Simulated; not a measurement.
Computed results, one entry a study.

```xyz
1
Lattice="3.705 0.000 0.000 0.000 3.705 0.000 0.000 0.000 3.705" Properties=species:S:1:pos:R:3 pbc="T T T" subject="Lattice dynamics of Ba (P4/mmm, 1 atom in the cell)" method="DFT LDA, scalar-relativistic, plane waves, norm-conserving pseudopotentials" program="unnamed code" settings_of_one_run="cutoff 770 eV, 12×12×12 k-mesh, 4×4×4 q-mesh, Methfessel-Paxton occupations, smearing width 0.15 eV" cost="4 runs, 5.4 min in all on 4 threads of Arm Neoverse V2, shared host (the runs of this entry)" notes="This is not the structure that Ba takes at ambient pressure and room temperature (bcc); it is a model or a phase of other conditions. The program’s warnings: eigensolver not converged and vibrations at or below zero. The relaxed cell left the space group of the starting entry, even within 0.1 Å, so it may not be the phase that the entry, or a measurement on it, describes. With no gap, or one that is small against the smearing, the frequencies hang on the k mesh and the smearing, most of all near Kohn anomalies. Spin-orbit coupling is left out, which can matter for the heavy elements here. A phonon run warned that its eigensolver left some bands unconverged in a pass. These are harmonic frequencies at zero temperature: anharmonic shifts, linewidths and thermal expansion are left out." space_group_after_relaxation_within_0p01_a="Pm-3m" volume_per_atom="50.8 Å³" electronic_character="no gap on this mesh" lowest_mode_on_the_q_mesh_acoustic_modes_at_gamma_apart="-48.0 cm⁻¹" highest_frequency_on_the_path_or_at_a_solved_wavevector="76.6 cm⁻¹" imaginary_modes_on_the_4x4x4_q_mesh="yes"
Ba    1.852    1.852    1.852
```

[Logs are printed without paths, hosts, clocks, repeated set-up lines and the standing remarks that a program may print on its own settings, such as how far it seeks lower states.]

[Hosts, paths, dates, database ids (printed as entryN), source tags and the programs' standing remarks are cut or masked in the printed files.]
